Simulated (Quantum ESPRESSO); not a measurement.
# Bands by layer and vacuum level of trilayer T-TiS2, part 3 of 5

Aim: the bands that angle-resolved photoemission would see on trilayer T-TiS2, and the vacuum level.

Quantum ESPRESSO 7.5; DFT, PBEsol, plane waves, ultrasoft GBRV pseudopotentials, scalar-relativistic.

So far. Step 2 (Projected DOS and spectra): The DOS rests on a finite mesh, so a small value at the Fermi level is uncertain. At the Fermi level the DOS is 0.52 states/eV a cell, and on the broadened curves Ti 3d holds 47 % of the total there.

### Step 4. Self-consistent run

The self-consistent run comes first.

File scf.in:

```
&control
  calculation = 'scf'
  prefix = 'pes'
  outdir = './tmp'
  pseudo_dir = './pp'
  tprnfor = .true.
/
&system
  ibrav = 0
  nat = 9
  ntyp = 2
  ecutwfc = 40.0
  ecutrho = 200.0
  occupations = 'smearing'
  nbnd = 46
  smearing = 'fd'
  degauss = 0.00147
/
&electrons
  conv_thr = 5.4e-08
  mixing_beta = 0.3
  electron_maxstep = 120
  mixing_mode = 'local-TF'
/
ATOMIC_SPECIES
S 32.0600 s_pbesol_v1.4.uspp.F.UPF
Ti 47.8670 ti_pbesol_v1.4.uspp.F.UPF
CELL_PARAMETERS angstrom
 3.412000230 0.000000000 0.000000000
 -1.706000110 2.954877500 0.000000000
 0.000000000 0.000000000 29.237501610
ATOMIC_POSITIONS crystal
S 0.333333330 0.666666670 0.729781550
Ti 0.000000000 0.000000000 0.682134100
S 0.666666670 0.333333330 0.634629790
S 0.333333330 0.666666670 0.547526480
Ti 0.000000000 0.000000000 0.500000000
S 0.666666670 0.333333330 0.452473520
S 0.333333330 0.666666670 0.365370210
Ti 0.000000000 0.000000000 0.317865900
S 0.666666670 0.333333330 0.270218450
K_POINTS automatic
12 12 1 0 0 0
```

Command:

```bash
$ OMP_NUM_THREADS=1 mpirun -n 4 pw.x -nk 4 -in scf.in > scf.out
```

Log:

```text
[banner, memory and clock lines left out]
Program PWSCF v.7.5 starts

          URL

     Message from routine setup:
     using ibrav=0 with symmetry is DISCOURAGED, use correct ibrav instead

     G-vector sticks info

     bravais-lattice index     =            0
     lattice parameter (alat)  =       6.4477  a.u.
     unit-cell volume          =    1989.2318 (a.u.)^3
     number of atoms/cell      =            9
     number of atomic types    =            2
     number of electrons       =        72.00
     number of Kohn-Sham states=           46
     kinetic-energy cutoff     =      40.0000  Ry
     charge density cutoff     =     200.0000  Ry
     scf convergence threshold =      5.4E-08
     mixing beta               =       0.3000
     number of iterations used =            8  local-TF  mixing
     Exchange-correlation= SLA  PW   PSX  PSC
                           (   1   4  10   8   0   0   0)

     celldm(1)=   6.447746  celldm(2)=   0.000000  celldm(3)=   0.000000
     celldm(4)=   0.000000  celldm(5)=   0.000000  celldm(6)=   0.000000

     crystal axes: (cart. coord. in units of alat)
               a(1) = (   1.000000   0.000000   0.000000 )
               a(2) = (  -0.500000   0.866025   0.000000 )
               a(3) = (   0.000000   0.000000   8.569021 )

     reciprocal axes: (cart. coord. in units 2 pi/alat)
               b(1) = (  1.000000  0.577351 -0.000000 )
               b(2) = (  0.000000  1.154701  0.000000 )
               b(3) = (  0.000000 -0.000000  0.116699 )

     PseudoPot. # 1 for S  read from file:
     ./pp/s_pbesol_v1.4.uspp.F.UPF
     Pseudo is Ultrasoft + core correction, Zval =  6.0
     Generated by new atomic code, or converted to UPF format
     Using radial grid of  907 points,  6 beta functions with:
                l(1) =   0
                l(2) =   0
                l(3) =   1
                l(4) =   1
                l(5) =   2
                l(6) =   2
     Q(r) pseudized with  8 coefficients,  rinner =    1.300   1.300   1.300
                                                       1.300   1.300

     PseudoPot. # 2 for Ti read from file:
     ./pp/ti_pbesol_v1.4.uspp.F.UPF
     Pseudo is Ultrasoft + core correction, Zval = 12.0
     Generated by new atomic code, or converted to UPF format
     Using radial grid of  851 points,  6 beta functions with:
                l(1) =   0
                l(2) =   0
                l(3) =   1
                l(4) =   1
                l(5) =   2
                l(6) =   2
     Q(r) pseudized with  6 coefficients,  rinner =    1.000   1.000   1.000
                                                       1.000   1.000

     atomic species   valence    mass     pseudopotential
     S                 6.00    32.06000     S ( 1.00)
     Ti               12.00    47.86700     Ti( 1.00)

     12 Sym. Ops., with inversion, found

   Cartesian axes

     site n.     atom                  positions (alat units)
         1        S      tau(   1) = (  -0.0000000   0.5773500   6.2535134  )
         2        Ti     tau(   2) = (   0.0000000   0.0000000   5.8452214  )
         3        S      tau(   3) = (   0.5000000   0.2886750   5.4381560  )
         4        S      tau(   4) = (  -0.0000000   0.5773500   4.6917659  )
         5        Ti     tau(   5) = (   0.0000000   0.0000000   4.2845105  )
         6        S      tau(   6) = (   0.5000000   0.2886750   3.8772551  )
         7        S      tau(   7) = (  -0.0000000   0.5773500   3.1308650  )
         8        Ti     tau(   8) = (   0.0000000   0.0000000   2.7237996  )
         9        S      tau(   9) = (   0.5000000   0.2886750   2.3155076  )

     number of k points=    19  Fermi-Dirac smearing, width (Ry)=  0.0015
                       cart. coord. in units 2pi/alat
        k(    1) = (   0.0000000   0.0000000   0.0000000), wk =   0.0138889
        k(    2) = (   0.0000000   0.0962251   0.0000000), wk =   0.0833333
        k(    3) = (   0.0000000   0.1924502   0.0000000), wk =   0.0833333
        k(    4) = (   0.0000000   0.2886753   0.0000000), wk =   0.0833333
        k(    5) = (   0.0000000   0.3849004   0.0000000), wk =   0.0833333
        k(    6) = (   0.0000000   0.4811254   0.0000000), wk =   0.0833333
        k(    7) = (   0.0000000  -0.5773505   0.0000000), wk =   0.0416667
        k(    8) = (   0.0833333   0.1443376   0.0000000), wk =   0.0833333
        k(    9) = (   0.0833333   0.2405627   0.0000000), wk =   0.1666667
        k(   10) = (   0.0833333   0.3367878   0.0000000), wk =   0.1666667
        k(   11) = (   0.0833333   0.4330129   0.0000000), wk =   0.1666667
        k(   12) = (   0.0833333   0.5292380   0.0000000), wk =   0.1666667
        k(   13) = (   0.1666667   0.2886753   0.0000000), wk =   0.0833333
        k(   14) = (   0.1666667   0.3849004   0.0000000), wk =   0.1666667
        k(   15) = (   0.1666667   0.4811254   0.0000000), wk =   0.1666667
        k(   16) = (   0.1666667   0.5773505   0.0000000), wk =   0.0833333
        k(   17) = (   0.2500000   0.4330129   0.0000000), wk =   0.0833333
        k(   18) = (   0.2500000   0.5292380   0.0000000), wk =   0.1666667
        k(   19) = (   0.3333333   0.5773505   0.0000000), wk =   0.0277778

     Dense  grid:    95235 G-vectors     FFT dimensions: (  30,  30, 250)

     Smooth grid:    67825 G-vectors     FFT dimensions: (  25,  25, 225)

     Check: negative core charge=   -0.000002

     Initial potential from superposition of free atoms

     starting charge      68.9997, renormalised to      72.0000

     negative rho (up, down):  7.809E-03 0.000E+00
     Starting wfcs are   54 randomized atomic wfcs

     per-process dynamical memory:   103.8 Mb

     Self-consistent Calculation

     iteration #  1     ecut=    40.00 Ry     beta= 0.30
     Davidson diagonalization with overlap
     ethr =  1.00E-02,  avg # of iterations =  2.5

     Threshold (ethr) on eigenvalues was too large:
     Diagonalizing with lowered threshold

     Davidson diagonalization with overlap
     ethr =  6.50E-04,  avg # of iterations =  2.0

     negative rho (up, down):  6.281E-03 0.000E+00

     total energy              =    -502.49882773 Ry
     estimated scf accuracy    <       0.58836514 Ry

     iteration #  2     ecut=    40.00 Ry     beta= 0.30
     Davidson diagonalization with overlap
     ethr =  8.17E-04,  avg # of iterations =  1.0

     negative rho (up, down):  4.166E-03 0.000E+00

     total energy              =    -502.33477824 Ry
     estimated scf accuracy    <       0.39968038 Ry

     iteration #  3     ecut=    40.00 Ry     beta= 0.30
[...]
negative rho (up, down):  6.495E-03 0.000E+00

     total energy              =    -502.38347996 Ry
     estimated scf accuracy    <       0.00000463 Ry

     iteration # 17     ecut=    40.00 Ry     beta= 0.30
     Davidson diagonalization with overlap
     ethr =  6.43E-09,  avg # of iterations =  4.5

     negative rho (up, down):  6.531E-03 0.000E+00

     total energy              =    -502.38348216 Ry
     estimated scf accuracy    <       0.00000579 Ry

     iteration # 18     ecut=    40.00 Ry     beta= 0.30
     Davidson diagonalization with overlap
     ethr =  6.43E-09,  avg # of iterations =  2.1

     negative rho (up, down):  6.531E-03 0.000E+00

     total energy              =    -502.38347987 Ry
     estimated scf accuracy    <       0.00000655 Ry

     iteration # 19     ecut=    40.00 Ry     beta= 0.30
     Davidson diagonalization with overlap
     ethr =  6.43E-09,  avg # of iterations =  2.3

     negative rho (up, down):  6.573E-03 0.000E+00

     total energy              =    -502.38348129 Ry
     estimated scf accuracy    <       0.00000156 Ry

     iteration # 20     ecut=    40.00 Ry     beta= 0.30
     Davidson diagonalization with overlap
     ethr =  2.17E-09,  avg # of iterations =  2.0

     negative rho (up, down):  6.593E-03 0.000E+00

     total energy              =    -502.38348154 Ry
     estimated scf accuracy    <       0.00000035 Ry

     iteration # 21     ecut=    40.00 Ry     beta= 0.30
     Davidson diagonalization with overlap
     ethr =  4.80E-10,  avg # of iterations =  1.8

     negative rho (up, down):  6.612E-03 0.000E+00

     total energy              =    -502.38348143 Ry
     estimated scf accuracy    <       0.00000026 Ry

     iteration # 22     ecut=    40.00 Ry     beta= 0.30
     Davidson diagonalization with overlap
     ethr =  3.60E-10,  avg # of iterations =  2.4

     negative rho (up, down):  6.621E-03 0.000E+00

     End of self-consistent calculation

          k = 0.0000 0.0000 0.0000 (  8607 PWs)   bands (ev):

   -55.2737 -55.2737 -55.2583 -31.6218 -31.6218 -31.6075 -31.5678 -31.5678
   -31.5678 -31.5678 -31.5569 -31.5569 -11.8847 -11.6400 -11.3722 -10.5896
   -10.1925  -9.9090  -3.3940  -2.7200  -1.8884  -0.8728  -0.8728  -0.8103
    -0.8103  -0.7923  -0.7923  -0.0650   0.9651   1.8857   1.8857   1.9894
     2.0500   2.0500   2.1391   2.1391   2.5062   2.5062   2.5252   2.5252
     2.5347   2.5347   3.1442   3.4749   3.6613   5.6070

          k = 0.0000 0.0962 0.0000 (  8553 PWs)   bands (ev):

   -55.2728 -55.2728 -55.2575 -31.6200 -31.6200 -31.6057 -31.5770 -31.5770
   -31.5699 -31.5699 -31.5661 -31.5590 -11.8008 -11.5592 -11.2915 -10.5523
   -10.1673  -9.8959  -3.3008  -2.6590  -1.8444  -1.1752  -1.0054  -0.9670
    -0.8487  -0.7797  -0.7550   0.3090   1.0238   1.2439   1.3467   1.4574
     1.4959   1.6521   1.7459   2.0022   2.6725   2.7071   2.7160   2.8666
     2.9101   2.9297   3.2849   3.6150   3.8537   5.3766

          k = 0.0000 0.1925 0.0000 (  8535 PWs)   bands (ev):

   -55.2706 -55.2706 -55.2552 -31.6151 -31.6151 -31.6019 -31.6019 -31.6008
   -31.5912 -31.5755 -31.5755 -31.5646 -11.5595 -11.3285 -11.0619 -10.4466
   -10.0978  -9.8616  -3.0409  -2.5365  -1.8093  -1.6497  -1.2729  -1.2006
    -0.7934  -0.7069  -0.6635  -0.0014   0.1914   0.3245   0.7846   0.9888
     1.1593   1.2668   1.3116   1.8506   2.6370   2.6617   2.6782   3.2967
     3.3404   3.3674   3.5297   3.7826   4.0898   5.1186

          k = 0.0000 0.2887 0.0000 (  8543 PWs)   bands (ev):

   -55.2674 -55.2674 -55.2520 -31.6361 -31.6361 -31.6256 -31.6081 -31.6081
[...]
3.5731   3.6246   3.7008   3.8845   4.1527   5.0010

          k = 0.0000 0.3849 0.0000 (  8501 PWs)   bands (ev):

[...]
3.6217   3.6682   3.8246   3.9585   4.1373   5.3117

          k = 0.0000 0.4811 0.0000 (  8460 PWs)   bands (ev):

[...]
3.6024   3.6212   3.9137   3.9756   4.0431   5.4800

          k = 0.0000-0.5774 0.0000 (  8446 PWs)   bands (ev):

[...]
3.5900   3.5926   3.9524   3.9652   3.9785   5.5093

          k = 0.0833 0.1443 0.0000 (  8563 PWs)   bands (ev):

[...]
3.1373   3.1615   3.4937   3.7714   4.0512   5.2198

          k = 0.0833 0.2406 0.0000 (  8554 PWs)   bands (ev):

[...]
3.4189   3.4589   3.7106   3.9048   4.1515   5.0378

          k = 0.0833 0.3368 0.0000 (  8520 PWs)   bands (ev):

[...]
3.5691   3.6128   3.8371   3.9565   4.1205   5.0449

          k = 0.0833 0.4330 0.0000 (  8476 PWs)   bands (ev):

[...]
3.6054   3.6345   3.8725   3.9426   4.0505   5.2267

          k = 0.0833 0.5292 0.0000 (  8454 PWs)   bands (ev):

[...]
3.6080   3.6195   3.9021   3.9346   3.9731   5.3774

          k = 0.1667 0.2887 0.0000 (  8521 PWs)   bands (ev):

[...]
3.4513   3.6106   3.8631   3.9885   4.0747   5.0254

          k = 0.1667 0.3849 0.0000 (  8494 PWs)   bands (ev):

[...]
3.5826   3.7244   3.8625   3.8828   3.9405   4.9533

          k = 0.1667 0.4811 0.0000 (  8457 PWs)   bands (ev):

[...]
3.6370   3.7037   3.8046   3.8427   3.9322   5.1125

          k = 0.1667 0.5774 0.0000 (  8472 PWs)   bands (ev):

[...]
3.6575   3.6658   3.8008   3.8552   3.9153   5.2833

          k = 0.2500 0.4330 0.0000 (  8446 PWs)   bands (ev):

[...]
3.6371   3.7579   3.7588   3.7797   3.8749   4.9522

          k = 0.2500 0.5292 0.0000 (  8481 PWs)   bands (ev):

[...]
-9.7540  -9.7534  -2.8131  -2.7205  -2.6920  -2.5035  -2.2391  -2.0841
    -1.7052  -1.6087  -1.3945  -0.9361  -0.7595  -0.6397  -0.5735  -0.3445
    -0.1219  -0.0725  -0.0131   0.1365   3.0322   3.1012   3.1425   3.5506
     3.6713   3.7091   3.7500   3.8004   3.9037   5.0673

          k = 0.3333 0.5774 0.0000 (  8484 PWs)   bands (ev):

   -55.2596 -55.2596 -55.2442 -31.6615 -31.6615 -31.6612 -31.6612 -31.6510
   -31.6510 -31.5914 -31.5914 -31.5769  -9.8891  -9.8891  -9.8840  -9.8840
    -9.7190  -9.7190  -2.5724  -2.5724  -2.4290  -2.3593  -2.3593  -2.1501
    -2.0739  -2.0739  -1.8223  -0.9815  -0.5568  -0.5568  -0.5343  -0.2821
    -0.2821  -0.2059  -0.0603  -0.0603   3.1464   3.1679   3.1809   3.5847
     3.5847   3.7284   3.7284   3.8772   3.8773   5.1897

     the Fermi energy is     2.0933 ev

!    total energy              =    -502.38348147 Ry
     estimated scf accuracy    <       0.00000001 Ry
     smearing contrib. (-TS)   =      -0.00011521 Ry
     internal energy E=F+TS    =    -502.38336626 Ry

     The total energy is F=E-TS. E is the sum of the following terms:
     one-electron contribution =   -3863.99284900 Ry
     hartree contribution      =    1940.90151447 Ry
     xc contribution           =    -103.76423408 Ry
     ewald contribution        =    1524.47220235 Ry

     convergence has been achieved in  22 iterations

     negative rho (up, down):  6.621E-03 0.000E+00

     Forces acting on atoms (cartesian axes, Ry/au):

     atom    1 type  1   force =    -0.00000000   -0.00000000    0.00273825
     atom    2 type  2   force =    -0.00000000    0.00000000    0.00319164
     atom    3 type  1   force =     0.00000000    0.00000000    0.00129385
     atom    4 type  1   force =     0.00000000   -0.00000000   -0.00077773
     atom    5 type  2   force =     0.00000000    0.00000000    0.00000000
     atom    6 type  1   force =     0.00000000   -0.00000000    0.00077773
     atom    7 type  1   force =     0.00000000   -0.00000000   -0.00129385
     atom    8 type  2   force =     0.00000000    0.00000000   -0.00319164
     atom    9 type  1   force =     0.00000000    0.00000000   -0.00273825

     Total force =     0.006319     Total SCF correction =     0.000180

     XML data file, charge density, pseudopotentials, collected wavefunctions

                                        0.00s GPU  (     459 calls)
```

The job ended after 1.8 min (4 MPI ranks of Arm Neoverse V1, shared host; 7.2 min of CPU time).

Numbers from this step:

```yaml
free_energy: -6835.2755 eV
fermi_energy: 2.093 eV
```

### Step 5. Planar potential and vacuum level

pp.x writes the bare plus Hartree potential and average.x takes its planar mean, whose flat part in the vacuum is the vacuum level.

File pp.in:

```
&inputpp
  prefix = 'pes'
  outdir = './tmp'
  filplot = 'v.dat'
  plot_num = 11
/
```

File average.in:

```
1
v.dat
1.0
400
3
3.779
```

Command:

```bash
$ OMP_NUM_THREADS=1 pp.x -in pp.in > pp.out
$ OMP_NUM_THREADS=1 average.x < average.in > average.out
```

Log:

```text
[banner, memory and clock lines left out]
Program POST-PROC v.7.5 starts

          URL

     ./tmp/pes.save/

     IMPORTANT: XC functional enforced from input :
     Exchange-correlation= PBESOL
                           (   1   4  10   8   0   0   0)
     Any further DFT definition will be discarded
     Please, verify this is what you really want

     G-vector sticks info

     Check: negative core charge=   -0.000002

     negative rho (up, down):  6.621E-03 0.000E+00

     Calling punch_plot, plot_num =  11
     Writing data to file  v.dat
     Message from routine chdens:
     namelist plot not found or invalid, exiting
```

The job ended after 2.3 s (1 MPI rank).

This step gave:

```
work function, upper face : 5.854 eV
work function, lower face : 5.854 eV
```

The planar mean, electrostatic potential oscillates, so the rows of the table below give means over windows of 1 Å about each position, cut where the curve ends. Its maxima inside the range that stand out by 2 % of the span (Å: eV): 8.6: -5.97, 10.0: -6.14, 12.0: 4.22, 13.9: -6.11, 15.3: -6.11, 17.3: 4.22, 19.2: -6.14, 20.7: -5.97. Its minima: 8.0: -11.4, 9.3: -14.4, 10.7: -11.5, 13.3: -11.5, 14.6: -14.4, 15.9: -11.5, 18.6: -11.5, 20.0: -14.4, 21.3: -11.4.

From the Fermi level. The planar mean, electrostatic potential by z; means over each step:

```csv
z (Å),"planar mean, electrostatic potential (eV)"
0,5.85
1,5.85
2,5.85
3,5.85
4,5.85
5,5.85
6,5.69
7,2.14
8,-9.09
9,-10.8
10,-8.61
11,-6.14
12,3.42
13,-7.21
14,-8.87
15,-10.2
16,-9.02
17,2.46
18,-2.72
19,-8.67
20,-11.9
21,-8.79
22,-0.889
23,5.51
24,5.84
25,5.85
26,5.85
27,5.85
28,5.85
29,5.85
```

[end of part 3 of 5]

[Logs are printed without paths, hosts, clocks, repeated set-up lines and the standing remarks that a program may print on its own settings, such as how far it seeks lower states.]

[Hosts, paths, dates, database ids (printed as entryN), source tags and the programs' standing remarks are cut or masked in the printed files.]

[Maps of the electrostatic potential energy from the unnamed code leave out the sawtooth potential of an applied field or a dipole correction, so their vacuum need not be flat; work functions include it.]
